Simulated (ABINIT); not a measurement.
## Quasiparticle gap of Ga2O3 (C2/m) in ABINIT

Aim: the G0W0 gap of Ga2O3 (C2/m) on PBE, step by step.

Program: ABINIT 10.8.3. Level of theory: PBE and many-body steps on it, plane waves. Results are calculated unless marked as measured.

**The experiments to reproduce.**

- Gap 5.01 eV: direct optical gap from Tauc plot, as-grown; optical transmittance, Tauc extrapolation; film (RF-sputtered film deposited at room temperature, 120 nm, not annealed, poorer crystallinity) on 4H-SiC (“Influence of Annealing Atmosphere on the Characteristics of Ga2O3/4H-SiC n-n Heterojunction Diodes”, 2020, pmc:7013600).

- Gap 4.88 eV: optical direct gap from Tauc plot; optical transmission, Tauc plot; film (as-deposited 50 nm PLD film, (-201) oriented) on c-plane sapphire (“beta-phase (AlxGa1-x)2O3 thin film with Al composition more than 70%”, 2020, arxiv:2005.05799).

- Gap 4.5 eV: optical absorption edge from ellipsometry; spectroscopic ellipsometry; film (oxidised 75 nm GaSe layer, annealed at 800 C in oxygen) on Al2O3 (“Thin Ga2O3 Layers by Thermal Oxidation of van der Waals GaSe Nanostructures for Ultraviolet Photon Sensing”, 2024, pmc:11320379).

- Gap 5.04 eV: direct optical gap from Tauc plot; UV-vis transmittance; 300 K; film (two-step MBE film, (-201) oriented) on c-sapphire (“Structural and surface characterizations of 2D β-In2Se3/3D β-Ga2O3 heterostructures grown on c-Sapphire substrates by molecular beam epitaxy”, 2024, pmc:10907755).

- Gap 5.135 eV: direct optical gap from Tauc plot, annealed film; UV-Vis absorption, Tauc plot; 300 K; film (RF sputtered on (0001) sapphire, annealed in air at 800 C, about 123 nm thick) (“High-Performance Deep Ultraviolet Photodetector Based on NiO/β-Ga2O3 Heterojunction”, 2020, pmc:7036083).

This is a selection; 6 further reports are not listed.

## (1) The starting structure

The structure is monoclinic, space group C2/m (No. 12). Conventional cell: a = 12.214 Å, b = 3.037 Å, c = 5.798 Å, α = 90.00°, β = 103.83°, γ = 90.00°. Nearest to Ga lie 4 O at 1.83 to 1.86 Å. Nearest to Ga lie 6 O at 1.94 to 2.07 Å. O has 3 Ga at 1.83 to 1.94 Å nearest. O has 4 Ga at 1.86 to 2.07 Å nearest. Nearest to O lie 3 Ga at 1.83 to 1.94 Å. Farther neighbours and most contacts between anions are not listed.

The cell and positions come from the Crystallography Open Database and are kept as given unless a step says otherwise.

## (2) Ground state

This step: ABINIT 10.8.3; DFT, PBE, plane waves, norm-conserving pseudopotentials.

The ground-state density comes first.

The input, run.abi:

```
acell 3*1.0 Angstrom
rprim 
  6.107000000000 -1.518550000000 0.000000000000
  6.107000000000 1.518550000000 0.000000000000
  -1.385988895900 0.000000000000 5.630008738000
ntypat 2
znucl 31 8
natom 10
typat 1 1 1 1 2 2 2 2 2 2
xred 
  0.090500000000 0.090500000000 0.794600000000
  0.909500000000 0.909500000000 0.205400000000
  0.658660000000 0.658660000000 0.314020000000
  0.341340000000 0.341340000000 0.685980000000
  0.164500000000 0.164500000000 0.109800000000
  0.835500000000 0.835500000000 0.890200000000
  0.173300000000 0.173300000000 0.563200000000
  0.826700000000 0.826700000000 0.436800000000
  0.495900000000 0.495900000000 0.256600000000
  0.504100000000 0.504100000000 0.743400000000
pp_dirpath "pseudos"
pseudos "Ga.upf, O.upf"
ecut 45
ngkpt 6 6 4
nshiftk 1
shiftk 0 0 0
kptopt 1
chksymbreak 0
nband 69
occopt 1
tolvrs 1e-08
nstep 60
prtwf 0
optforces 0
optstress 0
indata_prefix "in"
outdata_prefix "out"
tmpdata_prefix "tmp"
```

On the command line:

```sh
$ OMP_NUM_THREADS=1 mpirun -n 4 abinit run.abi > log
```

Numbers of over 12 decimals in the logs are rounded to 6 here.

The log of the run:

```text
.Version 10.8.3 of ABINIT. v10.8.2 released Aug 2026.

 Symmetries : space group C2/m (# 12); Bravais mC (1-face-center monocl.)
================================================================================
 Values of the parameters that define the memory need of the present run
     intxc =       0    ionmov =       0      iscf =       7    lmnmax =       6
     lnmax =       6     mgfft =      72  mpssoang =       3    mqgrid =    3213
     natom =      10  nloc_mem =       1    nspden =       1   nspinor =       1
    nsppol =       1      nsym =       4    n1xccc =    2501    ntypat =       2
    occopt =       1   xclevel =       2
-    mband =          69        mffmem =           1         mkmem =          12
       mpw =       10199          nfft =      373248          nkpt =          47
================================================================================
  Rough estimation (10% accuracy) of disk space for files :
================================================================================

--------------------------------------------------------------------------------
------------- Echo of variables that govern the present computation ------------
--------------------------------------------------------------------------------
 -outvars: echo values of preprocessed input variables --------
            acell      1.8897261259E+00  1.8897261259E+00  1.8897261259E+00 Bohr

      chksymbreak           0
             ecut      4.50000000E+01 Hartree
-          fftalg         312

              ixc     -101130
              kpt      0.00000000E+00  0.00000000E+00  0.00000000E+00
                       1.66666667E-01  0.00000000E+00  0.00000000E+00
                       3.33333333E-01  0.00000000E+00  0.00000000E+00
                       5.00000000E-01  0.00000000E+00  0.00000000E+00
                       1.66666667E-01  1.66666667E-01  0.00000000E+00
                       3.33333333E-01  1.66666667E-01  0.00000000E+00
                       5.00000000E-01  1.66666667E-01  0.00000000E+00
                      -3.33333333E-01  1.66666667E-01  0.00000000E+00
                      -1.66666667E-01  1.66666667E-01  0.00000000E+00
   [... 36 further rows ...]
                      -3.33333333E-01  3.33333333E-01  5.00000000E-01
                       5.00000000E-01  5.00000000E-01  5.00000000E-01
         kptrlatt        6    0    0      0    6    0      0    0    4
          kptrlen      3.44357233E+01
P           mkmem          12
            natom          10
            nband          69
            ngfft          72      72      72
             nkpt          47
            nstep          60
             nsym           4
           ntypat           2
              occ      2.000000  2.000000  2.000000  2.000000  2.000000  2.000000
                       2.000000  2.000000  2.000000  2.000000  2.000000  2.000000
                       2.000000  2.000000  2.000000  2.000000  2.000000  2.000000
                       2.000000  2.000000  2.000000  2.000000  2.000000  2.000000
                       2.000000  2.000000  2.000000  2.000000  2.000000  2.000000
                       2.000000  2.000000  2.000000  2.000000  2.000000  2.000000
                       2.000000  2.000000  2.000000  2.000000  2.000000  2.000000
                       2.000000  2.000000  2.000000  2.000000  2.000000  2.000000
                       2.000000  2.000000  2.000000  2.000000  2.000000  2.000000
                       2.000000  2.000000  2.000000  2.000000  2.000000  2.000000
                       0.000000  0.000000  0.000000  0.000000  0.000000  0.000000
[...]
optforces           0
        optstress           0
            prtwf           0
            rprim      6.1070000000E+00 -1.5185500000E+00  0.0000000000E+00
[...]
spgroup          12

           tolvrs      1.00000000E-08

             xred      9.0500000000E-02  9.0500000000E-02  7.9460000000E-01
[...]
znucl       31.00000    8.00000

================================================================================

 chkinp: Checking input parameters for consistency.

================================================================================
== DATASET  1 ==================================================================
-   mpi_nproc: 4, omp_nthreads: 1 (-1 if OMP is not activated)

--- !DatasetInfo
iteration_state: {dtset: 1, }
dimensions: {natom: 10, nkpt: 47, mband: 69, nsppol: 1, nspinor: 1, nspden: 1, mpw: 10199, }
cutoff_energies: {ecut:  45.0, pawecutdg:  -1.0, }
electrons: {nelect:   1.20000000E+02, charge:   0.00000000E+00, occopt:   1.00000000E+00, tsmear:   1.00000000E-02, }

 Real(R)+Recip(G) space primitive vectors, cartesian coordinates (Bohr,Bohr^-1):
 R(1)= 11.5405575 -2.8696436  0.0000000  G(1)=  0.0433255 -0.1742377  0.0106658
 R(2)= 11.5405575  2.8696436  0.0000000  G(2)=  0.0433255  0.1742377  0.0106658
 R(3)= -2.6191394  0.0000000 10.6391746  G(3)=  0.0000000  0.0000000  0.0939923
 Unit cell volume ucvol=  7.0468120E+02 bohr^3
 Angles (23,13,12)=  1.03413542E+02  1.03413542E+02  2.79276276E+01 degrees

 getcut: wavevector=  0.0000  0.0000  0.0000  ngfft=  72  72  72
         ecut(hartree)=     45.000   => boxcut(ratio)=   2.00517

--- Pseudopotential description ------------------------------------------------
[...]
================================================================================

--- !BeginCycle
iteration_state: {dtset: 1, }
solver: {iscf: 7, nstep: 60, nline: 4, wfoptalg: 0, }
tolerances: {tolvrs: 1.00E-08, }

     iter   Etot(hartree)      deltaE(h)  residm     vres2
 ETOT  1  -1085.0113079487    -1.085E+03 5.748E-01 1.542E+04
 ETOT  2  -1089.6490543671    -4.638E+00 1.014E-01 2.747E+04
 ETOT  3  -1092.8027446109    -3.154E+00 4.787E-02 1.236E+03
 ETOT  4  -1092.8531457205    -5.040E-02 3.071E-02 8.293E+02
 ETOT  5  -1092.8993524905    -4.621E-02 1.126E-02 2.224E+02
 ETOT  6  -1092.9186783946    -1.933E-02 5.958E-03 1.456E+01
 ETOT  7  -1092.9196434038    -9.650E-04 1.737E-03 3.587E+00
 ETOT  8  -1092.9198991258    -2.557E-04 6.506E-04 4.444E-01
 ETOT  9  -1092.9199385696    -3.944E-05 1.833E-04 8.564E-03
 ETOT 10  -1092.9199393844    -8.148E-07 1.754E-04 2.650E-03
 ETOT 11  -1092.9199395102    -1.258E-07 9.237E-05 6.648E-05
 ETOT 12  -1092.9199395144    -4.203E-09 1.151E-04 2.595E-05
 ETOT 13  -1092.9199395158    -1.397E-09 5.551E-05 1.865E-06
 ETOT 14  -1092.9199395159    -1.075E-10 7.451E-05 2.389E-07
 ETOT 15  -1092.9199395159     1.137E-12 3.743E-05 4.260E-08
 ETOT 16  -1092.9199395159     2.251E-11 4.726E-05 8.357E-09

 At SCF step   16       vres2   =  8.36E-09 < tolvrs=  1.00E-08 =>converged.

--- !ResultsGS
iteration_state: {dtset: 1, }
comment   : Summary of ground state results
lattice_vectors:
- [ 11.5405575,  -2.8696436,   0.0000000, ]
- [ 11.5405575,   2.8696436,   0.0000000, ]
- [ -2.6191394,   0.0000000,  10.6391746, ]
lattice_lengths: [  11.89199,   11.89199,   10.95682, ]
lattice_angles: [103.414, 103.414,  27.928, ] # degrees, (23, 13, 12)
lattice_volume:   7.0468120E+02
convergence: {deltae:  2.251E-11, res2:  8.357E-09, residm:  4.726E-05, diffor:  0.000E+00, }
etotal    :  -1.09291994E+03
entropy   :   0.00000000E+00
fermie    :   1.89471188E-01
cartesian_stress_tensor: null
pressure_GPa: null
xred      :
- [  9.0500E-02,   9.0500E-02,   7.9460E-01, Ga]
- [  9.0950E-01,   9.0950E-01,   2.0540E-01, Ga]
- [  6.5866E-01,   6.5866E-01,   3.1402E-01, Ga]
- [  3.4134E-01,   3.4134E-01,   6.8598E-01, Ga]
- [  1.6450E-01,   1.6450E-01,   1.0980E-01,  O]
- [  8.3550E-01,   8.3550E-01,   8.9020E-01,  O]
- [  1.7330E-01,   1.7330E-01,   5.6320E-01,  O]
- [  8.2670E-01,   8.2670E-01,   4.3680E-01,  O]
- [  4.9590E-01,   4.9590E-01,   2.5660E-01,  O]
- [  5.0410E-01,   5.0410E-01,   7.4340E-01,  O]
cartesian_forces: null
force_length_stats: {min: null, max: null, mean: null, }

 Integrated electronic density in atomic spheres:
 ------------------------------------------------
 Atom  Sphere_radius  Integrated_density
[...]
================================================================================

 ----iterations are completed or convergence reached----

 Mean square residual over all n,k,spin=   80.625E-09; max=  47.259E-06
 reduced coordinates (array xred) for   10 atoms
[...]
0.835500000000      0.835500000000      0.890200000000
       0.173300000000      0.173300000000      0.563200000000
       0.826700000000      0.826700000000      0.436800000000
       0.495900000000      0.495900000000      0.256600000000
       0.504100000000      0.504100000000      0.743400000000
 rms dE/dt=  0.0000E+00; max dE/dt=  0.0000E+00; dE/dt below (all hartree)
    1       0.000000000000      0.000000000000      0.000000000000
    2       0.000000000000      0.000000000000      0.000000000000
    3       0.000000000000      0.000000000000      0.000000000000
    4       0.000000000000      0.000000000000      0.000000000000
    5       0.000000000000      0.000000000000      0.000000000000
    6       0.000000000000      0.000000000000      0.000000000000
    7       0.000000000000      0.000000000000      0.000000000000
    8       0.000000000000      0.000000000000      0.000000000000
    9       0.000000000000      0.000000000000      0.000000000000
   10       0.000000000000      0.000000000000      0.000000000000

 cartesian coordinates (angstrom) at end:
[...]
6      8.970990    -0.000000     5.011834
    7      1.336097    -0.000000     3.170821
    8      9.491914     0.000000     2.459188
    9      5.701278    -0.000000     1.444660
   10      5.126733     0.000000     4.185348
 length scales=  1.889726125908  1.889726125908  1.889726125908 bohr
              =  1.000000000000  1.000000000000  1.000000000000 angstroms
 prteigrs : about to open file out_EIG
 Fermi (or HOMO) energy (hartree) =   0.18947   Average Vxc (hartree)=  -0.42978
 Eigenvalues (hartree) for nkpt=  47  k points:
 kpt#   1, nband= 69, wtk=  0.00694, kpt=  0.0000  0.0000  0.0000 (reduced coord)
  -5.01826   -5.01826   -5.01417   -5.01417   -3.20682   -3.20682   -3.20619   -3.20618
  -3.20428   -3.20427   -3.20202   -3.20201   -3.20094   -3.20091   -3.20086   -3.20080
  -0.50489   -0.46264   -0.46139   -0.45704   -0.43937   -0.43913   -0.28966   -0.28845
  -0.28833   -0.28632   -0.28221   -0.28159   -0.28150   -0.28104   -0.27883   -0.27429
  -0.27427   -0.27392   -0.27269   -0.27259   -0.27196   -0.27104   -0.26999   -0.26581
  -0.25997   -0.25815   -0.06776   -0.02787    0.01513    0.03657    0.06029    0.09141
   0.09531    0.10854    0.11707    0.11945    0.12937    0.13127    0.15383    0.16443
   0.16535    0.17224    0.17920    0.18881    0.27995    0.40072    0.43883    0.43991
   0.47769    0.51267    0.53598    0.53958    0.60527
 prteigrs : prtvol=0 or 1, do not print more k-points.

--- !EnergyTerms
iteration_state     : {dtset: 1, }
comment             : Components of total free energy in Hartree
kinetic             :  5.51338380314809E+02
hartree             :  4.25486995564853E+02
xc                  : -1.29139300484344E+02
Ewald energy        : -5.73488384152076E+02
psp_core            :  2.11907401819233E+01
local_psp           : -1.13390036166647E+03
non_local_psp       : -2.54408009274594E+02
total_energy        : -1.09291993951590E+03
total_energy_eV     : -2.97398666101012E+04
band_energy         : -1.30348730509324E+02

== END DATASET(S) ==============================================================
================================================================================

 -outvars: echo values of variables after computation  --------
           etotal     -1.0929199395E+03
            nband          69
             nkpt          47
          spgroup          12
 [... the other variables as echoed above ...]

 Calculation completed.
```

The job ended after 12 min (4 MPI ranks of Arm Neoverse V2, shared host; peak memory 1.1 GiB; 48 min of CPU time).

This step gave:

```yaml
total_energy: -29739.8666 eV
gap: 2.462 eV
k_of_the_valence_top: 0.5, 0.5, 0.5
k_of_the_conduction_bottom: 0, 0, 0
least_direct_gap: 2.480 eV
```

The gap is indirect, with the least direct gap 0.018 eV higher.

(Part 1 of 3 ends here.)

[Paths, hosts, dates, memory and timing lines, banners, echoed tables and standing remarks are left out of the program output.]

[Logs are printed without paths, hosts, clocks, repeated set-up lines and the standing remarks that a program may print on its own settings, such as how far it seeks lower states.]

[Runs of the session that timed out or met a known fault of the program may be left out.]

[Hosts, paths, dates, database ids (printed as entryN), source tags and the programs' standing remarks are cut or masked in the printed files.]

[G0W0 gaps are taken among the corrected bands and points alone; a level outside them can change the order at an edge.]

[Where the unnamed code stands beside ABINIT at settings called matched, ABINIT's density can come from a denser mesh and the files from another edition; pairs whose starting gaps differed by over 0.03 eV were left out, so agreement reads better than it is.]
